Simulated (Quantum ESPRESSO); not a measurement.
**MnPd: energy against a fixed spin moment**

Wanted: E(M) for MnPd from a parallel start.

Main program and level: Quantum ESPRESSO 7.5; PBE; plane waves with GBRV 1.5 PBE potentials, no spin-orbit coupling.

## Step 1: Starting point

Symmetry: Pm-3m, No. 221, cubic system. Conventional cell: a = 3.110 Å, b = 3.110 Å, c = 3.110 Å, α = 90.00°, β = 90.00°, γ = 90.00°. Nearest to Mn lie 8 Pd at 2.69 Å. Nearest to Pd lie 8 Mn at 2.69 Å. Farther neighbours are not listed.

The cell comes from Materials Project 2023-11-01, a database of computed structures, and need not be the stable phase.

## Step 2: No moment imposed

pw.in reads:

```
&CONTROL
  calculation = 'scf'
  prefix = 'pwscf'
  outdir = './tmp'
  pseudo_dir = './pseudo'
  disk_io = 'nowf'
/
&SYSTEM
  ibrav = 0
  nat = 2
  ntyp = 2
  ecutwfc = 40
  ecutrho = 280
  nbnd = 24
  occupations = 'smearing'
  smearing = 'fd'
  degauss = 0.00367493
  nspin = 2
  starting_magnetization(1) = 0.2333
  starting_magnetization(2) = 0
/
&ELECTRONS
  conv_thr = 4d-09
  electron_maxstep = 150
  mixing_beta = 0.3
/
ATOMIC_SPECIES
Mn     54.9380 mn_pbe_v1.5.uspp.F.UPF
Pd    106.4200 pd_pbe_v1.4.uspp.F.UPF
CELL_PARAMETERS angstrom
   3.1101250800    0.0000000000    0.0000000000
   0.0000000000    3.1101250800    0.0000000000
   0.0000000000    0.0000000000    3.1101250800
ATOMIC_POSITIONS crystal
Mn      0.0000000000    0.0000000000    0.0000000000
Pd      0.5000000000    0.5000000000    0.5000000000
K_POINTS automatic
10 10 10 0 0 0
```

Command:

```console
> OMP_NUM_THREADS=1 mpirun -n 2 pw.x -nk 2 -in pw.in > pw.out
```

Output:

```text
Program PWSCF v.7.5 starts

     Message from routine setup:
     using ibrav=0 with symmetry is DISCOURAGED, use correct ibrav instead

     K-points division:     npool     =       2
     Subspace diagonalization in iterative solution of the eigenvalue problem:

     G-vector sticks info
     --------------------
     sticks:   dense  smooth     PW     G-vecs:    dense   smooth      PW
     Sum         769     437    145                15967     6931    1309

     Using Slab Decomposition

     bravais-lattice index     =            0
     lattice parameter (alat)  =       5.8773  a.u.
     unit-cell volume          =     203.0160 (a.u.)^3
     number of atoms/cell      =            2
     number of atomic types    =            2
     number of electrons       =        31.00
     number of Kohn-Sham states=           24
     kinetic-energy cutoff     =      40.0000  Ry
     charge density cutoff     =     280.0000  Ry
     scf convergence threshold =      4.0E-09
     mixing beta               =       0.3000
     number of iterations used =            8  plain     mixing
     Exchange-correlation=  SLA  PW   PBX  PBC
                           (   1   4   3   4   0   0   0)

     celldm(1)=   5.877285  celldm(2)=   0.000000  celldm(3)=   0.000000
     celldm(4)=   0.000000  celldm(5)=   0.000000  celldm(6)=   0.000000

     crystal axes: (cart. coord. in units of alat)
               a(1) = (   1.000000   0.000000   0.000000 )
               a(2) = (   0.000000   1.000000   0.000000 )
               a(3) = (   0.000000   0.000000   1.000000 )

     reciprocal axes: (cart. coord. in units 2 pi/alat)
               b(1) = (  1.000000  0.000000  0.000000 )
               b(2) = (  0.000000  1.000000  0.000000 )
               b(3) = (  0.000000  0.000000  1.000000 )

     PseudoPot. # 1 for Mn read from file:
     mn_pbe_v1.5.uspp.F.UPF
     Pseudo is Ultrasoft + core correction, Zval = 15.0
     Generated by new atomic code, or converted to UPF format
     Using radial grid of  859 points,  6 beta functions with:
                l(1) =   0
                l(2) =   0
                l(3) =   1
                l(4) =   1
                l(5) =   2
                l(6) =   2
     Q(r) pseudized with  8 coefficients,  rinner =    0.950   0.950   0.950
                                                       0.950   0.950

     PseudoPot. # 2 for Pd read from file:
     pd_pbe_v1.4.uspp.F.UPF
     Pseudo is Ultrasoft + core correction, Zval = 16.0
     Generated by new atomic code, or converted to UPF format
     Using radial grid of  887 points,  6 beta functions with:
                l(1) =   0
                l(2) =   0
                l(3) =   1
                l(4) =   1
                l(5) =   2
                l(6) =   2
     Q(r) pseudized with  8 coefficients,  rinner =    1.130   1.130   1.130
                                                       1.130   1.130

     atomic species   valence    mass     pseudopotential
     Mn               15.00    54.93800     Mn( 1.00)
     Pd               16.00   106.42000     Pd( 1.00)

     Starting magnetic structure
     atomic species   magnetization
     Mn              0.233
     Pd              0.000

     48 Sym. Ops., with inversion, found

   Cartesian axes

     site n.     atom                  positions (alat units)
         1        Mn     tau(   1) = (   0.0000000   0.0000000   0.0000000  )
         2        Pd     tau(   2) = (   0.5000000   0.5000000   0.5000000  )

     number of k points=    56  Fermi-Dirac smearing, width (Ry)=  0.0037
                       cart. coord. in units 2pi/alat
        k(    1) = (   0.0000000   0.0000000   0.0000000), wk =   0.0010000
        k(    2) = (   0.0000000   0.0000000   0.1000000), wk =   0.0060000
        k(    3) = (   0.0000000   0.0000000   0.2000000), wk =   0.0060000
        k(    4) = (   0.0000000   0.0000000   0.3000000), wk =   0.0060000
        k(    5) = (   0.0000000   0.0000000   0.4000000), wk =   0.0060000
        [... 51 further k-points ...]

     Dense  grid:    15967 G-vectors     FFT dimensions: (  32,  32,  32)

     Smooth grid:     6931 G-vectors     FFT dimensions: (  24,  24,  24)

     Check: negative core charge=   -0.000035
     Generating pointlists ...
     new r_m :   0.3572 (alat units)  2.0996 (a.u.) for type    1
     new r_m :   0.3572 (alat units)  2.0996 (a.u.) for type    2

     Initial potential from superposition of free atoms

     starting charge      29.9999, renormalised to      31.0000

     negative rho (up, down):  4.075E-02 4.085E-02
     Starting wfcs are   25 randomized atomic wfcs

     Self-consistent Calculation

     iteration #  1     ecut=    40.00 Ry     beta= 0.30
     Davidson diagonalization with overlap
     ethr =  1.00E-02,  avg # of iterations =  3.8

     negative rho (up, down):  4.047E-02 4.026E-02

     total energy              =    -408.97952023 Ry
     estimated scf accuracy    <       3.83069227 Ry

     total magnetization       =     3.60 Bohr mag/cell
     absolute magnetization    =     3.61 Bohr mag/cell

     iteration #  2     ecut=    40.00 Ry     beta= 0.30
     Davidson diagonalization with overlap
     ethr =  1.00E-02,  avg # of iterations =  2.0

     negative rho (up, down):  4.101E-02 4.081E-02

     total energy              =    -409.45022676 Ry
     estimated scf accuracy    <       3.46864188 Ry

     total magnetization       =     2.72 Bohr mag/cell
     absolute magnetization    =     2.75 Bohr mag/cell

     iteration #  3     ecut=    40.00 Ry     beta= 0.30
     Davidson diagonalization with overlap
     ethr =  1.00E-02,  avg # of iterations =  1.2

     negative rho (up, down):  4.116E-02 4.083E-02

     total energy              =    -409.91300002 Ry
     estimated scf accuracy    <       0.09916465 Ry

     total magnetization       =     4.24 Bohr mag/cell
     absolute magnetization    =     4.26 Bohr mag/cell

     [... further iterations left out ...]

     iteration #  9     ecut=    40.00 Ry     beta= 0.30
     Davidson diagonalization with overlap
     ethr =  2.02E-07,  avg # of iterations =  1.2

     negative rho (up, down):  4.181E-02 4.151E-02

     total energy              =    -409.93982247 Ry
     estimated scf accuracy    <       0.00000121 Ry

     total magnetization       =     4.45 Bohr mag/cell
     absolute magnetization    =     4.53 Bohr mag/cell

     iteration # 10     ecut=    40.00 Ry     beta= 0.30
     Davidson diagonalization with overlap
     ethr =  3.90E-09,  avg # of iterations =  2.0

     negative rho (up, down):  4.181E-02 4.151E-02

     total energy              =    -409.93982349 Ry
     estimated scf accuracy    <       0.00000112 Ry

     total magnetization       =     4.45 Bohr mag/cell
     absolute magnetization    =     4.53 Bohr mag/cell

     iteration # 11     ecut=    40.00 Ry     beta= 0.30
     Davidson diagonalization with overlap
     ethr =  3.61E-09,  avg # of iterations =  1.0

     negative rho (up, down):  4.181E-02 4.151E-02

     total energy              =    -409.93982363 Ry
     estimated scf accuracy    <       0.00000009 Ry

     total magnetization       =     4.45 Bohr mag/cell
     absolute magnetization    =     4.53 Bohr mag/cell

     iteration # 12     ecut=    40.00 Ry     beta= 0.30
     Davidson diagonalization with overlap
     ethr =  2.89E-10,  avg # of iterations =  1.5

     negative rho (up, down):  4.181E-02 4.151E-02

     Magnetic moment per site  (integrated on atomic sphere of radius R)
     atom   1 (R=0.357)  charge= 13.4897  magn=  3.9596
     atom   2 (R=0.357)  charge= 14.3415  magn=  0.3567

     End of self-consistent calculation

     Number of k-points >= 100: set verbosity='high' to print the bands.

     the Fermi energy is    16.6849 ev

!    total energy              =    -409.93982366 Ry
     estimated scf accuracy    <          2.3E-09 Ry
     smearing contrib. (-TS)   =      -0.00047747 Ry
     internal energy E=F+TS    =    -409.93934619 Ry

     The total energy is F=E-TS. E is the sum of the following terms:
     one-electron contribution =    -148.16013224 Ry
     hartree contribution      =      93.98882238 Ry
     xc contribution           =     -58.06774308 Ry
     ewald contribution        =    -297.70029325 Ry

     total magnetization       =     4.45 Bohr mag/cell
     absolute magnetization    =     4.53 Bohr mag/cell

     convergence has been achieved in  12 iterations

=------------------------------------------------------------------------------=
   JOB DONE.
=------------------------------------------------------------------------------=
```

Wall time 15 s (2 MPI ranks of Arm Neoverse V2, shared host); peak memory 0.19 GiB.

Spin moment in the atom's sphere by atom:

| atom | spin moment in the atom's sphere (μB) |
| --- | --- |
| Mn1 | 3.96 |
| Pd2 | 0.36 |

This step gave:

```
smearing term TS       : 0.006496 eV
magnetization          : 4.454 μB
absolute magnetization : 4.529 μB
final state            : ferromagnetic
```

## Step 3: Moment fixed at 0 μB

The two spin channels are filled to separate Fermi energies, so that the total moment meets the target. Half of the up one less the down one is the slope dE/dM.

Edit pw.in of step 2 so:

```diff
@@ -13,3 +13,3 @@
   ecutrho = 280
-  nbnd = 24
+  nbnd = 26
   occupations = 'smearing'
@@ -18,4 +18,5 @@
   nspin = 2
-  starting_magnetization(1) = 0.2333
+  starting_magnetization(1) = 0.0117
   starting_magnetization(2) = 0
+  tot_magnetization = 0
 /
```

Output:

```text
     [... lines left out ...]
Program PWSCF v.7.5 starts
     [... lines left out ...]
     number of atoms/cell      =            2
     [... lines left out ...]
     number of electrons       =        31.00 (up:  15.50, down:  15.50)
     number of Kohn-Sham states=           26
     kinetic-energy cutoff     =      40.0000  Ry
     charge density cutoff     =     280.0000  Ry
     scf convergence threshold =      4.0E-09
     [... lines left out ...]
     48 Sym. Ops., with inversion, found
     [... lines left out ...]
     number of k points=    56  Fermi-Dirac smearing, width (Ry)=  0.0037
     [... lines left out ...]
     iteration # 14     ecut=    40.00 Ry     beta= 0.30
     [... lines left out ...]
     Magnetic moment per site  (integrated on atomic sphere of radius R)
     atom   1 (R=0.357)  charge= 13.5274  magn=  0.0006
     atom   2 (R=0.357)  charge= 14.2751  magn= -0.0007
     [... lines left out ...]
     the spin up/dw Fermi energies are    16.0834   16.0824 ev
!    total energy              =    -409.81546207 Ry
     estimated scf accuracy    <          1.3E-09 Ry
     smearing contrib. (-TS)   =      -0.00417517 Ry
     [... lines left out ...]
     total magnetization       =    -0.00 Bohr mag/cell
     absolute magnetization    =     0.01 Bohr mag/cell
     convergence has been achieved in  14 iterations
```

It took 17 s on 2 MPI ranks; peak memory 0.2 GiB.

Numbers from this step:

```
magnetization                                 : 0 μB
absolute magnetization                        : 0.005 μB
half the difference of the two Fermi energies : 0.5 meV
largest moment                                : 0 μB
```

## Step 4: Moment fixed at 0.601 μB

Edit pw.in of step 3 so:

```diff
@@ -18,5 +18,5 @@
   nspin = 2
-  starting_magnetization(1) = 0.0117
+  starting_magnetization(1) = 0.0401
   starting_magnetization(2) = 0
-  tot_magnetization = 0
+  tot_magnetization = 0.601
 /
```

Output:

```text
     [... lines left out ...]
Program PWSCF v.7.5 starts
     [... lines left out ...]
     number of atoms/cell      =            2
     [... lines left out ...]
     number of electrons       =        31.00 (up:  15.80, down:  15.20)
     number of Kohn-Sham states=           26
     kinetic-energy cutoff     =      40.0000  Ry
     charge density cutoff     =     280.0000  Ry
     scf convergence threshold =      4.0E-09
     [... lines left out ...]
     48 Sym. Ops., with inversion, found
     [... lines left out ...]
     number of k points=    56  Fermi-Dirac smearing, width (Ry)=  0.0037
     [... lines left out ...]
     iteration # 17     ecut=    40.00 Ry     beta= 0.30
     [... lines left out ...]
     Magnetic moment per site  (integrated on atomic sphere of radius R)
     atom   1 (R=0.357)  charge= 13.5273  magn=  0.5968
     atom   2 (R=0.357)  charge= 14.2776  magn=  0.0271
     [... lines left out ...]
     the spin up/dw Fermi energies are    15.9444   16.3115 ev
!    total energy              =    -409.82011480 Ry
     estimated scf accuracy    <          3.5E-10 Ry
     smearing contrib. (-TS)   =      -0.00321792 Ry
     [... lines left out ...]
     total magnetization       =     0.60 Bohr mag/cell
     absolute magnetization    =     0.75 Bohr mag/cell
     convergence has been achieved in  17 iterations
```

Wall time 23 s (2 MPI ranks); peak memory 0.2 GiB; 45 s of CPU time.

Spin moment in the atom's sphere by atom:

| atom | spin moment in the atom's sphere (μB) |
| --- | --- |
| Mn1 | 0.597 |
| Pd2 | 0.027 |

This step gave:

| Quantity | Value |
| --- | --- |
| magnetization | 0.601 μB |
| absolute magnetization | 0.749 μB |
| half the difference of the two Fermi energies | -183.5 meV |

## Step 5: Moment fixed at 1.203 μB

Edit pw.in of step 4 so:

```diff
@@ -18,5 +18,5 @@
   nspin = 2
-  starting_magnetization(1) = 0.0401
+  starting_magnetization(1) = 0.0802
   starting_magnetization(2) = 0
-  tot_magnetization = 0.601
+  tot_magnetization = 1.203
 /
```

Output:

```text
     [... lines left out ...]
Program PWSCF v.7.5 starts
     [... lines left out ...]
     number of atoms/cell      =            2
     [... lines left out ...]
     number of electrons       =        31.00 (up:  16.10, down:  14.90)
     number of Kohn-Sham states=           26
     kinetic-energy cutoff     =      40.0000  Ry
     charge density cutoff     =     280.0000  Ry
     scf convergence threshold =      4.0E-09
     [... lines left out ...]
     48 Sym. Ops., with inversion, found
     [... lines left out ...]
     number of k points=    56  Fermi-Dirac smearing, width (Ry)=  0.0037
     [... lines left out ...]
     iteration # 17     ecut=    40.00 Ry     beta= 0.30
     [... lines left out ...]
     Magnetic moment per site  (integrated on atomic sphere of radius R)
     atom   1 (R=0.357)  charge= 13.5274  magn=  1.2621
     atom   2 (R=0.357)  charge= 14.2808  magn= -0.0248
     [... lines left out ...]
     the spin up/dw Fermi energies are    15.8562   16.5104 ev
!    total energy              =    -409.83139577 Ry
     estimated scf accuracy    <          3.3E-09 Ry
     smearing contrib. (-TS)   =      -0.00306046 Ry
     [... lines left out ...]
     total magnetization       =     1.20 Bohr mag/cell
     absolute magnetization    =     1.42 Bohr mag/cell
     convergence has been achieved in  17 iterations
```

The job ended after 22 s (2 MPI ranks; peak memory 0.2 GiB; 43 s of CPU time).

This step gave:

```
magnetization                                 : 1.203 μB
absolute magnetization                        : 1.424 μB
half the difference of the two Fermi energies : -327.1 meV
largest moment                                : 1.262 μB
```

## Step 6: E(M)

The runs not shown differ in the target, the start and the number of states alone. The point at 4.45 μB is the free run, entered with slope zero.

The energy over the lowest by total spin moment:

```csv
total spin moment (μB a cell),energy over the lowest (meV a cell)
0.00,1692
0.60,1629
1.20,1475
1.80,1239
2.40,940
3.01,601
3.61,283
4.21,33.6
4.45,0
4.81,72.1
5.41,524
6.01,1521
```

dE/dM against total spin moment:

| total spin moment (μB a cell) | dE/dM (meV/μB) |
| --- | --- |
| 0.00 | 0.476 |
| 0.60 | -184 |
| 1.20 | -327 |
| 1.80 | -450 |
| 2.40 | -542 |
| 3.01 | -564 |
| 3.61 | -492 |
| 4.21 | -284 |
| 4.45 | 0 |
| 4.81 | 432 |
| 5.41 | 1181 |
| 6.01 | 2079 |

Largest site moment against total spin moment:

```csv
total spin moment (μB a cell),largest site moment (μB)
0.00,7.4e-4
0.60,0.597
1.20,1.26
1.80,1.93
2.40,2.54
3.01,3.08
3.61,3.51
4.21,3.86
4.45,3.96
4.81,4.07
5.41,4.29
6.01,4.45
```

## Step 7: Summary of results

```
moment of the free run                              : 4.45 μB a cell
energy at zero total moment                         : 1692 meV a cell over the lowest
ΔE/ΔM² from the lowest point to 4.81 and to 4.21 μB : 569 and 560 meV/μB²
```

**Reading.** At zero total moment the site moments vanish, so the 1692 meV a cell is the energy of forming them. The points show one minimum alone. The cell holds one seeded atom, so opposed orders, which may lie lower, cannot form in it.

[Logs and program files are shortened in this print: banners, set-up blocks, solver, clock and traceback lines can be left out without a mark of their own.]

[Logs are printed without paths, hosts, clocks, repeated set-up lines and the standing remarks that a program may print on its own settings, such as how far it seeks lower states.]

[Hosts, paths, dates, database ids (printed as entryN), source tags and the programs' standing remarks are cut or masked in the printed files.]

[Where a cell is said to come from a database of computed structures, the database is the Materials Project.]
